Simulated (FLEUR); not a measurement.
# FeClO: which magnetic order is lowest, part 3 of 3

A self-consistent run ends on one state, which hangs on the start. Several orders of FeClO are started in FLEUR and their energies compared.

FLEUR MaX-R8.1; PBE with U = 4.5 eV on Fe d; all-electron FLAPW, Dirac cores, scalar-relativistic bands.

So far, largest spin moment in the muffin-tin sphere (μB): step 2 (run 1 (ferro ++)) 4.19; step 3 (start 2: antiferro +-) 4.17; step 4 (start 3: antiferro q=(1/2,0,0) +-+-) 4.15.

The database entry behind the starting cell differs from later determinations by our own check (an axis about 3.3 % short against later determinations), so it need not match the best structure at ambient conditions.

## (5) Order 4, typed as antiferro q=(0,1/2,0) +-+-

Reversing part of the moments tests the sign of the couplings between them.

The cell is doubled to 12 atoms to hold this order. The mesh is halved along the doubled vector, so that both cells sample the same points. The k list default-1 (kpts.xml, not shown) is a Γ-centred 8×3×4 mesh.

Contents of inp.xml:

```
<?xml version="1.0" encoding="UTF-8" standalone="no"?>
<fleurInput fleurInputVersion="0.39">
   <comment>
      FeClO
   </comment>
   <calculationSetup>
      <cutoffs Kmax="4.4" Gmax="13.2" GmaxXC="13.2" numbands="0"/>
      <scfLoop itmax="120" minDistance="0.0001" maxIterBroyd="15" imix="Anderson" alpha="0.05" precondParam="0.0" spinf="2.0" sdNocoIR="T"/>
      <coreElectrons ctail="T" frcor="F" kcrel="0" coretail_lmax="0"/>
      <xcFunctional name="pbe" relativisticCorrections="F"/>
      <magnetism jspins="2"/>
      <soc l_soc="F" theta="0.0" phi="0.0" spav="F"/>
      <expertModes spex="0" secvar="F"/>
      <geometryOptimization l_f="F" forcealpha="1.0" forcemix="BFGS" epsdisp="0.00001" epsforce="0.00001"/>
      <ldaU l_linMix="F" mixParam="0.05" spinf="1.0"/>
   </calculationSetup>
   <cell>
      <bzIntegration valenceElectrons="116.0" mode="hist" fermiSmearingEnergy="0.00183747">
         <kPointListSelection listName="default-1"/>
         <xi:include xmlns:xi="http://www.w3.org/2001/XInclude" href="kpts.xml"> </xi:include>
      </bzIntegration>
      <xi:include xmlns:xi="http://www.w3.org/2001/XInclude" href="sym.xml"> </xi:include>
      <bulkLattice scale="1.0">
         <bravaisMatrix>
            <row-1>    6.2360962111799996     0.0000000000000000     0.0000000000000000</row-1>
            <row-2>    0.0000000000000000    14.1729459344999995     0.0000000000000000</row-2>
            <row-3>    0.0000000000000000     0.0000000000000000    14.4564048531899996</row-3>
         </bravaisMatrix>
      </bulkLattice>
   </cell>
   <atomSpecies>
      <species name="Iron (Fe) 4.001" element="Fe" atomicNumber="26">
         <mtSphere radius="2.21" gridPoints="731" logIncrement="0.017"/>
         <atomicCutoffs lmax="8" lnonsphr="6"/>
         <electronConfig flipSpins="F">
            <coreConfig>(1s1/2) (2s1/2) (2p1/2) (2p3/2)</coreConfig>
            <valenceConfig>(3s1/2) (3p1/2) (3p3/2) (4s1/2) (3d3/2) (3d5/2)</valenceConfig>
            <stateOccupation state="(3d3/2)" spinUp="2.0" spinDown="0.4"/>
            <stateOccupation state="(3d5/2)" spinUp="3.0" spinDown="0.6"/>
         </electronConfig>
         <energyParameters s="4" p="4" d="3" f="4"/>
         <ldaU l="2" U="4.5" J="0.0" l_amf="F"/>
         <lo type="SCLO" l="0" n="3" eDeriv="0"/>
         <lo type="SCLO" l="1" n="3" eDeriv="0"/>
      </species>
      <species name="Iron (Fe) -4.001" element="Fe" atomicNumber="26">
         <mtSphere radius="2.21" gridPoints="731" logIncrement="0.017"/>
         <atomicCutoffs lmax="8" lnonsphr="6"/>
         <electronConfig flipSpins="F">
            <coreConfig>(1s1/2) (2s1/2) (2p1/2) (2p3/2)</coreConfig>
            <valenceConfig>(3s1/2) (3p1/2) (3p3/2) (4s1/2) (3d3/2) (3d5/2)</valenceConfig>
            <stateOccupation state="(3d3/2)" spinUp="0.4" spinDown="2.0"/>
            <stateOccupation state="(3d5/2)" spinUp="0.6" spinDown="3.0"/>
         </electronConfig>
         <energyParameters s="4" p="4" d="3" f="4"/>
         <ldaU l="2" U="4.5" J="0.0" l_amf="F"/>
         <lo type="SCLO" l="0" n="3" eDeriv="0"/>
         <lo type="SCLO" l="1" n="3" eDeriv="0"/>
      </species>
      <species name="Chlorine (Cl)" element="Cl" atomicNumber="17">
         <mtSphere radius="2.01" gridPoints="665" logIncrement="0.017"/>
         <atomicCutoffs lmax="8" lnonsphr="6"/>
         <electronConfig flipSpins="F">
            <coreConfig>(1s1/2) (2s1/2) (2p1/2) (2p3/2)</coreConfig>
            <valenceConfig>(3s1/2) (3p1/2) (3p3/2)</valenceConfig>
            <stateOccupation state="(3p1/2)" spinUp="0.833333" spinDown="0.833333"/>
            <stateOccupation state="(3p3/2)" spinUp="1.666667" spinDown="1.666667"/>
         </electronConfig>
         <energyParameters s="3" p="3" d="3" f="4"/>
      </species>
      <species name="Oxygen (O)" element="O" atomicNumber="8">
         <mtSphere radius="1.25" gridPoints="415" logIncrement="0.025"/>
         <atomicCutoffs lmax="6" lnonsphr="4"/>
         <electronConfig flipSpins="F">
            <coreConfig>(1s1/2)</coreConfig>
            <valenceConfig>(2s1/2) (2p1/2) (2p3/2)</valenceConfig>
            <stateOccupation state="(2p1/2)" spinUp="0.666667" spinDown="0.666667"/>
            <stateOccupation state="(2p3/2)" spinUp="1.333333" spinDown="1.333333"/>
         </electronConfig>
         <energyParameters s="2" p="2" d="3" f="4"/>
      </species>
   </atomSpecies>
   <atomGroups>
      <atomGroup species="Iron (Fe) 4.001">
         <relPos label="                   1">-1.000/4.000 1.000/8.000 .0970000000</relPos>
         <relPos label="                   3">1.000/4.000 -1.000/8.000 -.0970000000</relPos>
         <force calculate="T" relaxXYZ="TTT"/>
      </atomGroup>
      <atomGroup species="Iron (Fe) -4.001">
         <relPos label="                   2">-1.000/4.000 -3.000/8.000 .0970000000</relPos>
         <relPos label="                   4">1.000/4.000 3.000/8.000 -.0970000000</relPos>
         <force calculate="T" relaxXYZ="TTT"/>
      </atomGroup>
      <atomGroup species="Chlorine (Cl)">
         <relPos label="                   5">1.000/4.000 1.000/8.000 .3050000000</relPos>
         <relPos label="                   7">-1.000/4.000 -1.000/8.000 -.3050000000</relPos>
         <force calculate="T" relaxXYZ="TTT"/>
      </atomGroup>
      <atomGroup species="Chlorine (Cl)">
         <relPos label="                   6">1.000/4.000 -3.000/8.000 .3050000000</relPos>
         <relPos label="                   8">-1.000/4.000 3.000/8.000 -.3050000000</relPos>
         <force calculate="T" relaxXYZ="TTT"/>
      </atomGroup>
      <atomGroup species="Oxygen (O)">
         <relPos label="                   9">1.000/4.000 1.000/8.000 -.0830000000</relPos>
         <relPos label="                  11">-1.000/4.000 -1.000/8.000 .0830000000</relPos>
         <force calculate="T" relaxXYZ="TTT"/>
      </atomGroup>
      <atomGroup species="Oxygen (O)">
         <relPos label="                  10">1.000/4.000 -3.000/8.000 -.0830000000</relPos>
         <relPos label="                  12">-1.000/4.000 3.000/8.000 .0830000000</relPos>
         <force calculate="T" relaxXYZ="TTT"/>
      </atomGroup>
   </atomGroups>
   <output dos="F" band="F" slice="F">
      <bandDOS minEnergy="-.5*Htr" maxEnergy="0.5*Htr" sigma="0.015" storeEVData="T"/>
      <plotting iplot="0" polar="F">
         <plot TwoD="T" vec1="  1.0  0.0  0.0" vec2="  0.0  1.0  0.0" vec3="  0.0  0.0  1.0" zero="  0.0  0.0  0.0" file="plot"/>
      </plotting>
      <moessbauerParams electricFieldGradient="F" isomerShift="F" coreHyperfine="F" valenceHyperfine="F"/>
   </output>
</fleurInput>
```

Contents of crystal.txt:

```
FeClO
&input film=F cartesian=F /
3.30000000000  0.00000000000  0.00000000000
0.00000000000  7.50000000000  0.00000000000
0.00000000000  0.00000000000  7.65000000000
1.8897261246
1.0 1.0 1.0

12
26 0.00000000000  0.25000000000  0.09700000000 : 4.001
26 0.00000000000  0.75000000000  0.09700000000 : -4.001
26 0.50000000000  0.00000000000  0.90300000000 : 4.001
26 0.50000000000  0.50000000000  0.90300000000 : -4.001
17 0.50000000000  0.25000000000  0.30500000000
17 0.50000000000  0.75000000000  0.30500000000
17 0.00000000000  0.00000000000  0.69500000000
17 0.00000000000  0.50000000000  0.69500000000
8 0.50000000000  0.25000000000  0.91700000000
8 0.50000000000  0.75000000000  0.91700000000
8 0.00000000000  0.00000000000  0.08300000000
8 0.00000000000  0.50000000000  0.08300000000

&kpt div1=8 div2=3 div3=4 gamma=T /
```

The run is started by

```bash
OMP_NUM_THREADS=1 inpgen -f crystal.txt > inpgen.log  # inp.xml is then edited as shown
OMP_NUM_THREADS=1 mpirun -n 4 fleur_MPI > fleur.log
```

Output:

```text
[banner, memory and clock lines left out]
Welcome to FLEUR        (www.flapw.de)
      MaX-Release 8.1          (www.max-centre.eu)

 ========== k-point set info ==========
 Selected k-point list: default-1
 k-point list type: mesh
 0 x 0 x 0
 Number of k points: 36

 [... set-up left out ...]
 no density matrix found ... skipping LDA+U
 Reset of history
 Iteration:     1   Distance:      19.99111648 me/bohr^3
 Iteration:     2   Distance:      18.15297906 me/bohr^3
 Iteration:     3   Distance:      15.25934995 me/bohr^3
 Iteration:     4   Distance:       8.34173592 me/bohr^3
[...]
[... left out ...]
            <freeEnergy value="-7237.9197396960"/>
            <extrapolationTo0K value="-7237.9197396960"/>
         </totalEnergy>
         [... left out ...]
         <ldaUDensityMatrixConvergence>
            <distance spin="1" distance="0.000004"/>
            <distance spin="2" distance="0.000004"/>
         </ldaUDensityMatrixConvergence>
         <densityConvergence units="me/bohr^3">
            <chargeDensity spin="1" distance="0.0000417413"/>
            <chargeDensity spin="2" distance="0.0000417418"/>
            <overallChargeDensity distance="0.0000661362"/>
            <spinDensity distance="0.0000509455"/>
         </densityConvergence>
      </iteration>
```

Run time: 6.8 min. Hardware: 4 MPI ranks of AMD EPYC 9R45, shared host; peak memory 1.1 GiB.

This step gave:

- free energy: -196953.8297 eV
- program's band gap on this mesh (in a metal only a level spacing): 1.745 eV
- magnetization: 0 μB
- final state: antiferromagnetic
- largest moment: 4.107 μB

It lies 134 meV a seeded atom under the first start, and its largest moment is 4.11 μB against 4.19 μB.

## (6) Start 5: no spin polarisation

A spinless run shows what the cell costs with no moments; under a U that can hold a penalty on part-filled orbitals beside the lost exchange.

The k list default-1 (kpts.xml, not shown) is a Γ-centred 8×6×4 mesh.

Contents of inp.xml:

```
<?xml version="1.0" encoding="UTF-8" standalone="no"?>
<fleurInput fleurInputVersion="0.39">
   <comment>
      FeClO
   </comment>
   <calculationSetup>
      <cutoffs Kmax="4.4" Gmax="13.2" GmaxXC="13.2" numbands="0"/>
      <scfLoop itmax="120" minDistance="0.0001" maxIterBroyd="15" imix="Anderson" alpha="0.05" precondParam="0.0" spinf="2.0" sdNocoIR="T"/>
      <coreElectrons ctail="T" frcor="F" kcrel="0" coretail_lmax="0"/>
      <xcFunctional name="pbe" relativisticCorrections="F"/>
      <magnetism jspins="1"/>
      <soc l_soc="F" theta="0.0" phi="0.0" spav="F"/>
      <expertModes spex="0" secvar="F"/>
      <geometryOptimization l_f="F" forcealpha="1.0" forcemix="BFGS" epsdisp="0.00001" epsforce="0.00001"/>
      <ldaU l_linMix="F" mixParam="0.05" spinf="1.0"/>
   </calculationSetup>
   <cell>
      <bzIntegration valenceElectrons="58.0" mode="hist" fermiSmearingEnergy="0.00183747">
         <kPointListSelection listName="default-1"/>
         <xi:include xmlns:xi="http://www.w3.org/2001/XInclude" href="kpts.xml"> </xi:include>
      </bzIntegration>
      <xi:include xmlns:xi="http://www.w3.org/2001/XInclude" href="sym.xml"> </xi:include>
      <bulkLattice scale="1.0">
         <bravaisMatrix>
            <row-1>    6.2360962111799996     0.0000000000000000     0.0000000000000000</row-1>
            <row-2>    0.0000000000000000     7.0864729672499998     0.0000000000000000</row-2>
            <row-3>    0.0000000000000000     0.0000000000000000    14.4564048531899996</row-3>
         </bravaisMatrix>
      </bulkLattice>
   </cell>
   <atomSpecies>
      <species name="Iron (Fe)" element="Fe" atomicNumber="26">
         <mtSphere radius="2.21" gridPoints="731" logIncrement="0.017"/>
         <atomicCutoffs lmax="8" lnonsphr="6"/>
         <electronConfig flipSpins="F">
            <coreConfig>(1s1/2) (2s1/2) (2p1/2) (2p3/2)</coreConfig>
            <valenceConfig>(3s1/2) (3p1/2) (3p3/2) (4s1/2) (3d3/2) (3d5/2)</valenceConfig>
            <stateOccupation state="(3d3/2)" spinUp="1.200000" spinDown="1.200000"/>
            <stateOccupation state="(3d5/2)" spinUp="1.800000" spinDown="1.800000"/>
         </electronConfig>
         <energyParameters s="4" p="4" d="3" f="4"/>
         <ldaU l="2" U="4.5" J="0.0" l_amf="F"/>
         <lo type="SCLO" l="0" n="3" eDeriv="0"/>
         <lo type="SCLO" l="1" n="3" eDeriv="0"/>
      </species>
      <species name="Chlorine (Cl)" element="Cl" atomicNumber="17">
         <mtSphere radius="2.01" gridPoints="665" logIncrement="0.017"/>
         <atomicCutoffs lmax="8" lnonsphr="6"/>
         <electronConfig flipSpins="F">
            <coreConfig>(1s1/2) (2s1/2) (2p1/2) (2p3/2)</coreConfig>
            <valenceConfig>(3s1/2) (3p1/2) (3p3/2)</valenceConfig>
            <stateOccupation state="(3p1/2)" spinUp="0.833333" spinDown="0.833333"/>
            <stateOccupation state="(3p3/2)" spinUp="1.666667" spinDown="1.666667"/>
         </electronConfig>
         <energyParameters s="3" p="3" d="3" f="4"/>
      </species>
      <species name="Oxygen (O)" element="O" atomicNumber="8">
         <mtSphere radius="1.25" gridPoints="415" logIncrement="0.025"/>
         <atomicCutoffs lmax="6" lnonsphr="4"/>
         <electronConfig flipSpins="F">
            <coreConfig>(1s1/2)</coreConfig>
            <valenceConfig>(2s1/2) (2p1/2) (2p3/2)</valenceConfig>
            <stateOccupation state="(2p1/2)" spinUp="0.666667" spinDown="0.666667"/>
            <stateOccupation state="(2p3/2)" spinUp="1.333333" spinDown="1.333333"/>
         </electronConfig>
         <energyParameters s="2" p="2" d="3" f="4"/>
      </species>
   </atomSpecies>
   <atomGroups>
      <atomGroup species="Iron (Fe)">
         <relPos label="                   1">-1.000/4.000 1.000/4.000 .0970000000</relPos>
         <relPos label="                   2">1.000/4.000 -1.000/4.000 -.0970000000</relPos>
         <force calculate="T" relaxXYZ="TTT"/>
      </atomGroup>
      <atomGroup species="Chlorine (Cl)">
         <relPos label="                   3">1.000/4.000 1.000/4.000 .3050000000</relPos>
         <relPos label="                   4">-1.000/4.000 -1.000/4.000 -.3050000000</relPos>
         <force calculate="T" relaxXYZ="TTT"/>
      </atomGroup>
      <atomGroup species="Oxygen (O)">
         <relPos label="                   5">1.000/4.000 1.000/4.000 -.0830000000</relPos>
         <relPos label="                   6">-1.000/4.000 -1.000/4.000 .0830000000</relPos>
         <force calculate="T" relaxXYZ="TTT"/>
      </atomGroup>
   </atomGroups>
   <output dos="F" band="F" slice="F">
      <bandDOS minEnergy="-.5*Htr" maxEnergy="0.5*Htr" sigma="0.015" storeEVData="T"/>
      <plotting iplot="0" polar="F">
         <plot TwoD="T" vec1="  1.0  0.0  0.0" vec2="  0.0  1.0  0.0" vec3="  0.0  0.0  1.0" zero="  0.0  0.0  0.0" file="plot"/>
      </plotting>
      <moessbauerParams electricFieldGradient="F" isomerShift="F" coreHyperfine="F" valenceHyperfine="F"/>
   </output>
</fleurInput>
```

Contents of crystal.txt:

```
FeClO
&input film=F cartesian=F /
3.30000000000  0.00000000000  0.00000000000
0.00000000000  3.75000000000  0.00000000000
0.00000000000  0.00000000000  7.65000000000
1.8897261246
1.0 1.0 1.0

6
26 0.00000000000  0.50000000000  0.09700000000
26 0.50000000000  0.00000000000  0.90300000000
17 0.50000000000  0.50000000000  0.30500000000
17 0.00000000000  0.00000000000  0.69500000000
8 0.50000000000  0.50000000000  0.91700000000
8 0.00000000000  0.00000000000  0.08300000000

&kpt div1=8 div2=6 div3=4 gamma=T /
```

Output:

```text
[banner, memory and clock lines left out]
Welcome to FLEUR        (www.flapw.de)
      MaX-Release 8.1          (www.max-centre.eu)

 ========== k-point set info ==========
 Selected k-point list: default-1
 k-point list type: mesh
 8 x 6 x 4
 Number of k points: 60

 [... set-up left out ...]
 no density matrix found ... skipping LDA+U
 Reset of history
 Iteration:     1   Distance:      27.49832893 me/bohr^3
 Iteration:     2   Distance:      31.64207874 me/bohr^3
 Iteration:     3   Distance:      29.53524190 me/bohr^3
 Iteration:     4   Distance:      23.11319841 me/bohr^3
[...]
<sumOfEigenvalues value="    -2078.4618436505">
               <coreElectrons value="-2041.4028878336"/>
               <valenceElectrons value="-37.0589558169"/>
            </sumOfEigenvalues>
         [... left out ...]
            <freeEnergy value="-3618.7984008651"/>
            <extrapolationTo0K value="-3618.7977344896"/>
         </totalEnergy>
         [... left out ...]
         <ldaUDensityMatrixConvergence>
            <distance spin="1" distance="0.000009"/>
         </ldaUDensityMatrixConvergence>
         <densityConvergence units="me/bohr^3">
            <chargeDensity spin="1" distance="0.0000750582"/>
         </densityConvergence>
      </iteration>
```

Run time: 86 s. Hardware: 4 MPI ranks; peak memory 0.4 GiB; 5.7 min of CPU time.

This step gave:

```yaml
free_energy: -98472.5210 eV
program_s_band_gap_on_this_mesh_in_a_metal_only_a_level_spacing: 0.001589 eV
final_state: non-magnetic (no spin polarisation)
```

It lies 2063 meV a seeded atom over the first start.

## (7) The states side by side

Free energies are divided by the number of seeded atoms, so that cells of unlike size compare. Wavevectors q in the names are fractions of the primitive cell's reciprocal vectors.

Orders:

| start | final state | typed order kept | energy over the lowest (meV a seeded atom) | largest sphere moment (μB) | net moment (μB a primitive cell) | mesh matched | CPU time (s) |
| --- | --- | --- | --- | --- | --- | --- | --- |
| ferro ++ | ferromagnetic | yes | 134.3 | 4.192 | 10 | yes | 448.9 |
| antiferro +- | antiferromagnetic | yes | 129.3 | 4.17 | 0 | yes | 1141 |
| antiferro q=(1/2,0,0) +-+- | antiferromagnetic | yes | 95.92 | 4.155 | 0 | yes | 1656 |
| antiferro q=(0,1/2,0) +-+- | antiferromagnetic | yes | 0 | 4.107 | 0 | yes | 1622 |
| no spin polarisation | non-magnetic | - | 2197 | 0 | 0 | yes | 344.4 |

## (8) Outcome

- lowest state found: antiferromagnetic (typed antiferro q=(0,1/2,0) +-+-)
- largest site spin moment: 4.11 μB
- next finished state: antiferromagnetic, 95.9 meV a seeded atom higher
- spinless run over the lowest (under a U no clean measure of the moments): 2197 meV a seeded atom

What this shows: The lowest state found is antiferromagnetic, reached from the start antiferro q=(0,1/2,0) +-+-, with moments up to 4.11 μB. The next finished state costs 96 meV a seeded atom. Under a U a spinless run can be left with part-filled orbitals, which the U penalises, or fall into a low-spin state, so its energy is no clean measure of what the moments gain. Only 5 starts were tried; other patterns of signs, canted and longer-period orders were not.

[Logs and program files are shortened in this print: banners, set-up blocks, solver, clock and traceback lines can be left out without a mark of their own.]

[Logs are printed without paths, hosts, clocks, repeated set-up lines and the standing remarks that a program may print on its own settings, such as how far it seeks lower states.]

[Hosts, paths, dates, database ids (printed as entryN), source tags and the programs' standing remarks are cut or masked in the printed files.]

[Where a cell is said to come from a database of computed structures, the database is the Materials Project.]
